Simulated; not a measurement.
**EuMn2P2: which magnetic order is lowest**

Wanted: the moments of EuMn2P2 and the energy of each order that was tried.

Program: an electronic-structure code. Level of theory: PBEsol with U = 6 eV on Eu f; plane-wave spin-polarised DFT, collinear, default PAW files, self-consistent single point. Results are calculated unless marked as measured.

Most raw output is cut from this account.

In doubt: couplings from runs with rigid moments are approximate, which bears on exchange couplings and what follows from them.

### 1. The starting structure

Symmetry: P-3m1, No. 164, trigonal system. The conventional cell has a = 3.910 Å, b = 3.910 Å, c = 6.914 Å, α = 90.00°, β = 90.00°, γ = 120.00°. Nearest to Eu lie 6 P at 2.97 Å. Mn has 4 P at 2.34 to 2.37 Å nearest. P has 4 Mn at 2.34 to 2.37 Å and 3 Eu at 2.97 Å nearest. Farther neighbours are not listed.

### 2. Order 1, typed as ferro +++

The density is converged from the given moments; the state reached depends on that start.

All moments start parallel, the simplest order.

input.yaml

```yaml
crystal:
  lattice:
    - [3.909850856, 0.0, 0.0]
    - [-1.954925428, 3.3860301663, 0.0]
    - [0.0, 0.0, 6.91392092]
  atoms:
    - { symbol: Eu, position: [0.0, 0.0, 0.0], spin: 7.0 }
    - { symbol: Mn, position: [0.66666667, 0.33333333, 0.61677629], spin: 3.5 }
    - { symbol: Mn, position: [0.33333333, 0.66666667, 0.38322371], spin: 3.5 }
    - { symbol: P, position: [0.66666667, 0.33333333, 0.2785192] }
    - { symbol: P, position: [0.33333333, 0.66666667, 0.7214808] }
magnetization:
  spin_polarized: true
kpoints:
  mp_grid: { grid: [12, 12, 6] }
hamiltonian:
  xc: pbesol
  hubbard: { sites: [{ species: Eu, l: f, u_eff: 6.0 }] }
scf:
  occupations: { method: fermi_dirac, width: 0.1 }
  lower_state_search: "off"
checkpoint:
  write: ground.run
  compress: false
  write_wavefunctions: false
  write_every: 100000
output:
  write_density: true
  write_potential: true
  elf: true
  volumetric_format: npy
```

Command:

```
dft run input.yaml --threads 8 --pin off --max-ram 15360MiB --backend cpu --events-out ev --progress --plain --runs-dir out
```

Elapsed: 9.9 s, on 8 threads of Arm Neoverse V2, shared host; peak memory 1.1 GiB.

Site moment by atom:

```csv
atom,site moment (μB)
Eu1,6.81
Mn2,2.18
Mn3,2.18
P4,-0.11
P5,-0.11
```

The run ends ferromagnetic, with moments up to 6.81 μB.

Spin density in the ac plane at fractional y = 0.333, with atoms of Mn and P within 0.2 Å of it.

Ten even steps from '_' (0.0 e/Å³) to '@' (3.6 e/Å³), each cell a mean:
```
____________________________
____________________________
____________________________
____________________________
____________________________
____________________________
__________________....______
______________..::==--..____
______________::++@@##--____
______________..++%%**::____
________________::--::..____
____________________________
____________________________
____________________________
____________________________
____________________________
____________________________
____________________________
____________________________
____________________________
____________________________
____________________________
____________________________
____________________________
```
Columns run along a (3.9 Å), rows up along c (6.9 Å). Atoms in or near the plane, at fractional coordinates: Mn at (0.67, 0.62), P at (0.67, 0.28).

Valence density in the ac plane at fractional y = 0.333, with atoms of Mn and P within 0.2 Å of it. It is the smooth field of the valence electrons, not physical close to the nuclei.

Ten steps, logarithmic in the rise over the least value, from '0' (0 e/Å³) to '9' (22 e/Å³), each cell a mean:
```
11111000000000
01111000000000
00110000000000
01110000000000
11111100000000
11111111121111
11111112454321
11111125788631
11111126899731
10001126899731
00000114677521
00000012343211
00000111222111
10000112222211
11111112222221
11111122222221
11001122101222
10001122101222
10000122222221
00000112222211
00000011121110
00110000111000
11111000000000
11211000000000
```
Columns run along a (3.9 Å), rows up along c (6.9 Å). Atoms in or near the plane, at fractional coordinates: Mn at (0.67, 0.62), P at (0.67, 0.28).

ELF in the ac plane at fractional y = 0.333, with atoms of Mn and P within 0.2 Å of it. It is the smooth field of the valence electrons, not physical close to the nuclei.

Ten even steps from '0' (0.01) to '9' (0.86), each cell a mean:
```
12332000111100
11211001111100
11111112222211
33333333222233
55555543211235
77777642111135
67777522343224
56776324687522
45665225899622
34543215899621
33333213676421
32222322232222
21112333333333
21112467777765
21112478888886
42113688423787
53224786100488
63235897100598
53224798634898
31112589989986
11111258999863
11111125787631
12331002454310
23432101222100
```
Columns run along a (3.9 Å), rows up along c (6.9 Å). Atoms in or near the plane, at fractional coordinates: Mn at (0.67, 0.62), P at (0.67, 0.28).

### 3. Order 2, typed as antiferro q=(0,0,1/2) +−+−+−

Wavevectors q are in fractions of the reciprocal vectors of the first cell as typed.

Now an order with opposed moments, at the same cutoff and smearing.

This order needs a doubled cell of 10 atoms.

input.yaml, the sections that differ from step 2:

```yaml
crystal:
  lattice:
    - [3.909850856, 0.0, 0.0]
    - [-1.954925428, 3.3860301663, 0.0]
    - [0.0, 0.0, 13.82784184]
  atoms:
    - { symbol: Eu, position: [0.0, 0.0, 0.0], spin: 7.0 }
    - { symbol: Eu, position: [0.0, 0.0, 0.5], spin: -7.0 }
    - { symbol: Mn, position: [0.66666667, 0.33333333, 0.308388145], spin: 3.5 }
    - { symbol: Mn, position: [0.66666667, 0.33333333, 0.808388145], spin: -3.5 }
    - { symbol: Mn, position: [0.33333333, 0.66666667, 0.191611855], spin: 3.5 }
    - { symbol: Mn, position: [0.33333333, 0.66666667, 0.691611855], spin: -3.5 }
    - { symbol: P, position: [0.66666667, 0.33333333, 0.1392596] }
    - { symbol: P, position: [0.66666667, 0.33333333, 0.6392596] }
    - { symbol: P, position: [0.33333333, 0.66666667, 0.3607404] }
    - { symbol: P, position: [0.33333333, 0.66666667, 0.8607404] }
kpoints:
  mp_grid: { grid: [12, 12, 3] }
# magnetization, hamiltonian, scf, checkpoint: as in step 2
# output: removed
```

Wall time 20 s (8 threads); peak memory 1.8 GiB; 2.6 min of CPU time.

Site moment by atom:

| atom | site moment (μB) |
| --- | --- |
| Eu1 | 6.81 |
| Eu2 | -6.81 |
| Mn3 | 2.28 |
| Mn4 | -2.28 |
| Mn5 | 2.19 |
| Mn6 | -2.19 |
| P7 | -0.11 |
| P8 | 0.11 |
| P9 | -0.07 |
| P10 | 0.07 |

The run ends antiferromagnetic, with moments up to 6.81 μB, 5.72 meV an atom below the first run in free energy.

### 4. Run 3 (antiferro q=(0,1/2,1/2) +−+−+−)

This order needs a doubled cell of 10 atoms.

This run holds the same structure in another cell (b 3.910 → 7.820 Å, c 13.828 → 7.943 Å, α 90.0 → 60.5°, β 90.0 → 104.2°).

input.yaml, the sections that differ from step 3:

```yaml
crystal:
  lattice:
    - [3.909850856, 0.0, 0.0]
    - [-3.909850856, 6.7720603326, 0.0]
    - [-1.954925428, 3.3860301663, 6.91392092]
  atoms:
    - { symbol: Eu, position: [0.0, 0.0, 0.0], spin: 7.0 }
    - { symbol: Eu, position: [0.0, 0.5, 0.0], spin: -7.0 }
    - { symbol: Mn, position: [0.66666667, 0.85827852, 0.61677629], spin: 3.5 }
    - { symbol: Mn, position: [0.66666667, 0.35827852, 0.61677629], spin: -3.5 }
    - { symbol: Mn, position: [0.33333333, 0.14172148, 0.38322371], spin: 3.5 }
    - { symbol: Mn, position: [0.33333333, 0.64172148, 0.38322371], spin: -3.5 }
    - { symbol: P, position: [0.66666667, 0.027407065, 0.2785192] }
    - { symbol: P, position: [0.66666667, 0.527407065, 0.2785192] }
    - { symbol: P, position: [0.33333333, 0.972592935, 0.7214808] }
    - { symbol: P, position: [0.33333333, 0.472592935, 0.7214808] }
kpoints:
  mp_grid: { grid: [12, 6, 12] }
# magnetization, hamiltonian, scf, checkpoint: as in step 3
```

Wall time 46 s (8 threads); peak memory 5.4 GiB; 6 min of CPU time.

Site moment by atom:

```csv
atom,site moment (μB)
Eu1,6.82
Eu2,-6.82
Mn3,2.50
Mn4,-2.50
Mn5,2.50
Mn6,-2.50
P7,-0.05
P8,0.05
P9,-0.05
P10,0.05
```

The run ends antiferromagnetic, with moments up to 6.82 μB, 1.95 meV an atom below the first run in free energy.

### 5. Start 4: antiferro q=(0,0,1/2) +−+−−+

This order needs a doubled cell of 10 atoms.

input.yaml, the sections that differ from step 4:

```yaml
crystal:
  lattice:
    - [3.909850856, 0.0, 0.0]
    - [-1.954925428, 3.3860301663, 0.0]
    - [0.0, 0.0, 13.82784184]
  atoms:
    - { symbol: Eu, position: [0.0, 0.0, 0.0], spin: 7.0 }
    - { symbol: Eu, position: [0.0, 0.0, 0.5], spin: -7.0 }
    - { symbol: Mn, position: [0.66666667, 0.33333333, 0.308388145], spin: 3.5 }
    - { symbol: Mn, position: [0.66666667, 0.33333333, 0.808388145], spin: -3.5 }
    - { symbol: Mn, position: [0.33333333, 0.66666667, 0.191611855], spin: -3.5 }
    - { symbol: Mn, position: [0.33333333, 0.66666667, 0.691611855], spin: 3.5 }
    - { symbol: P, position: [0.66666667, 0.33333333, 0.1392596] }
    - { symbol: P, position: [0.66666667, 0.33333333, 0.6392596] }
    - { symbol: P, position: [0.33333333, 0.66666667, 0.3607404] }
    - { symbol: P, position: [0.33333333, 0.66666667, 0.8607404] }
kpoints:
  mp_grid: { grid: [12, 12, 3] }
# magnetization, hamiltonian, scf, checkpoint: as in step 4
```

It took 12 s on 8 threads; peak memory 2 GiB; 92 s of CPU time.

The run ends antiferromagnetic, with moments up to 6.83 μB, 36.4 meV an atom below the first run in free energy.

### 6. Start 5: antiferro q=(0,1/2,0) +−−++−

The cell is doubled to 10 atoms to hold this order.

This run holds the same structure in another cell (b 3.910 → 7.820 Å, c 13.828 → 6.914 Å).

input.yaml, the sections that differ from step 5:

```yaml
crystal:
  lattice:
    - [3.909850856, 0.0, 0.0]
    - [-3.909850856, 6.7720603326, 0.0]
    - [0.0, 0.0, 6.91392092]
  atoms:
    - { symbol: Eu, position: [0.0, 0.0, 0.0], spin: 7.0 }
    - { symbol: Eu, position: [0.0, 0.5, 0.0], spin: -7.0 }
    - { symbol: Mn, position: [0.66666667, 0.166666665, 0.61677629], spin: -3.5 }
    - { symbol: Mn, position: [0.66666667, 0.666666665, 0.61677629], spin: 3.5 }
    - { symbol: Mn, position: [0.33333333, 0.333333335, 0.38322371], spin: 3.5 }
    - { symbol: Mn, position: [0.33333333, 0.833333335, 0.38322371], spin: -3.5 }
    - { symbol: P, position: [0.66666667, 0.166666665, 0.2785192] }
    - { symbol: P, position: [0.66666667, 0.666666665, 0.2785192] }
    - { symbol: P, position: [0.33333333, 0.333333335, 0.7214808] }
    - { symbol: P, position: [0.33333333, 0.833333335, 0.7214808] }
kpoints:
  mp_grid: { grid: [12, 6, 6] }
# magnetization, hamiltonian, scf, checkpoint: as in step 5
```

The job ended after 25 s (8 threads; peak memory 3.5 GiB).

The run ends antiferromagnetic, with moments up to 6.82 μB, 6.22 meV an atom below the first run in free energy.

### 7. Start 6: antiferro q=(0,1/2,0) +−+−+−

The cell is doubled to 10 atoms to hold this order.

input.yaml, as its differences from that of step 6:

```diff
@@ -8,4 +8,4 @@
     - { symbol: Eu, position: [0.0, 0.5, 0.0], spin: -7.0 }
-    - { symbol: Mn, position: [0.66666667, 0.166666665, 0.61677629], spin: -3.5 }
-    - { symbol: Mn, position: [0.66666667, 0.666666665, 0.61677629], spin: 3.5 }
+    - { symbol: Mn, position: [0.66666667, 0.166666665, 0.61677629], spin: 3.5 }
+    - { symbol: Mn, position: [0.66666667, 0.666666665, 0.61677629], spin: -3.5 }
     - { symbol: Mn, position: [0.33333333, 0.333333335, 0.38322371], spin: 3.5 }
```

Elapsed: 51 s, on 8 threads; peak memory 3.3 GiB.

The run ends antiferromagnetic, with moments up to 6.81 μB, 7.59 meV an atom above the first run in free energy.

### 8. The states side by side

Lowest of the starts tried; no proof of the ground state. Ranking, by row:

| typed order | final state | order kept | energy over the lowest (meV an atom) | energy (meV a magnetic atom) | largest moment (μB) | net moment (μB a cell) | atoms |
| --- | --- | --- | --- | --- | --- | --- | --- |
| antiferro q=(0,0,1/2) +-+--+ | antiferromagnetic | yes | 0 | 0 | 6.826 | 0 | 10 |
| antiferro q=(0,1/2,0) +--++- | antiferromagnetic | yes | 30.17 | 50.28 | 6.817 | 0 | 10 |
| antiferro q=(0,0,1/2) +-+-+- | antiferromagnetic | yes | 30.66 | 51.11 | 6.814 | 0 | 10 |
| antiferro q=(0,1/2,1/2) +-+-+- | antiferromagnetic | yes | 34.44 | 57.39 | 6.825 | 0 | 10 |
| ferro +++ | ferromagnetic | yes | 36.38 | 60.64 | 6.813 | 11.57 | 5 |
| antiferro q=(0,1/2,0) +-+-+- | antiferromagnetic | yes | 43.98 | 73.3 | 6.812 | 0 | 10 |

### 9. Check by the couplings

Couplings from a run on the lowest state (rigid moments), the nearest shells, then any above a tenth of the largest J:

```
 pair  distance (Å)  mean J (meV)  range within the shell (meV)
Mn–Mn          2.78         -33.4                             0
Eu–Mn          3.48         -1.77                             0
Eu–Eu          3.91         0.870                             0
Mn–Mn          3.91         -4.12                             0
Mn–Mn          4.79          1.20                             0
Eu–Mn          4.82          1.38                             0
Eu–Mn          5.23         1.000                             0
Mn–Mn          5.76        -0.246                             0
```

With E = −Σ J e·e over ordered pairs, summed pair by pair out to 7.82 Å, the orders cost (meV a magnetic atom):

| typed order | self-consistent | from the couplings |
| --- | --- | --- |
| antiferro q=(0,0,1/2) +-+--+ | 0.0 | 0.0 |
| antiferro q=(0,1/2,0) +--++- | 50.3 | 18.8 |
| antiferro q=(0,0,1/2) +-+-+- | 51.1 | 141.4 |
| antiferro q=(0,1/2,1/2) +-+-+- | 57.4 | 67.3 |
| ferro +++ | 60.6 | 143.5 |
| antiferro q=(0,1/2,0) +-+-+- | 73.3 | 70.2 |

### 10. Summary of results

* lowest state found: antiferromagnetic (typed antiferro q=(0,0,1/2) +−+−−+)
* largest site moment in that state: 6.83 μB
* net moment a cell in that state: 0 μB
* next state: antiferromagnetic, 50.3 meV a magnetic atom higher

Of the runs that finished, the antiferromagnetic state from the start «antiferro q=(0,0,1/2) +−+−−+» lies lowest, with moments up to 6.83 μB, 50 meV a magnetic atom below the next, another antiferromagnetic state. A coupling run on the lowest state with moments reads a negative rotation (-14 meV a cell at q = (0.00, 0.00, 0.00) of its cell, a point of a coarse mesh), so another order, collinear or not, may lie lower; for orders in the ranking the self-consistent energies outweigh this reading. The couplings rank the orders otherwise than the self-consistent runs; why was not tested. These are free energies at a smearing of 0.1 eV; extrapolated to zero width the step to the next state is 57.9 meV a magnetic atom.

Caveats: The k meshes of the cells are not all equivalent, which blurs small differences. Only free energies at a smearing of 0.1 eV are compared; with states at the Fermi level the differences shift at zero width. Only 6 distinct collinear end states were compared; further patterns, canted and longer-period orders are not in the ranking. The cell is a computed entry of a database, at its computed volume; whether it is the phase that this substance takes at low temperature was not checked, so the results belong to this structure alone. The program's own search for lower states was off in the run that this rests on. The 4f shell is half filled, so it carries no orbital moment to first order.

[Logs and program files are shortened in this print: banners, set-up blocks, solver, clock and traceback lines can be left out without a mark of their own.]

[Logs are printed without paths, hosts, clocks, repeated set-up lines and the standing remarks that a program may print on its own settings, such as how far it seeks lower states.]

[Hosts, paths, dates, database ids (printed as entryN), source tags and the programs' standing remarks are cut or masked in the printed files.]

[Where a cell is said to come from a database of computed structures, the database is the Materials Project.]
